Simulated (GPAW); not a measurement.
GeS2 (P4_2/nmc), treated twice.

```
Ge S
1.0
     3.48735    0.00000    0.00000
     0.00000    3.48735    0.00000
     0.00000    0.00000   11.38043
Ge S
2 4
Direct
  0.00000 0.00000 0.50000
  0.50000 0.50000 0.00000
  0.00000 0.50000 0.87654
  0.00000 0.50000 0.37654
  0.50000 0.00000 0.62346
  0.50000 0.00000 0.12346
```

The cell and positions are those that the Materials Project relaxed with its own functionals (PBE, PBE+U or r2SCAN), kept fixed.

The first (GPAW, G0W0 on LDA, PAW, 4×4×1 mesh, 216 bands, screening to 78 eV, Godby-Needs plasmon pole) moved the gap on the mesh from 0.91 eV to 2.50 eV.

What gap does the second give (GPAW, G0W0 on LDA, extrapolated in the cutoff, PAW, 4×4×1 mesh, screening to 130 eV, Godby-Needs plasmon pole)?

2.63 eV, that is +0.13 eV from the first. 

These stock PAW sets were not made for GW; the filled d or f shell of Ge lies in the frozen core, which bears on start and correction.

In the G0W0, extrapolated in the cutoff run levels were corrected at 2 k points alone, so a gap called «on the mesh» is the least over those, and an edge elsewhere would be missed.

Wall times in the study that this comes from, which may hold more runs than are used here (GPAW, LDA, GeS2, 6 atoms, cutoff 450 eV), all on 4 MPI ranks of Arm Neoverse V2, shared host:

| run | k-mesh | bands | screening cutoff | frequencies | wall time |
| --- | --- | --- | --- | --- | --- |
| SCF | 8×8×2 | – | – | – | 11 s |
| states at fixed density | 4×4×1 | 475 | – | – | 46 s |
| G0W0 | 4×4×1 | 216 | 78 eV | plasmon pole | 30 s |
| G0W0 | 4×4×1 | – | 130 eV | plasmon pole | 4.1 min |

Each time is that of one step. Some steps read the files of earlier runs, which need not all be listed here.

[Paths, hosts, dates, memory and timing lines, banners, echoed tables and standing remarks are left out of the program output.]

[Logs are printed without paths, hosts, clocks, repeated set-up lines and the standing remarks that a program may print on its own settings, such as how far it seeks lower states.]

[Runs of the session that timed out or met a known fault of the program may be left out.]

[Hosts, paths, dates, database ids (printed as entryN), source tags and the programs' standing remarks are cut or masked in the printed files.]
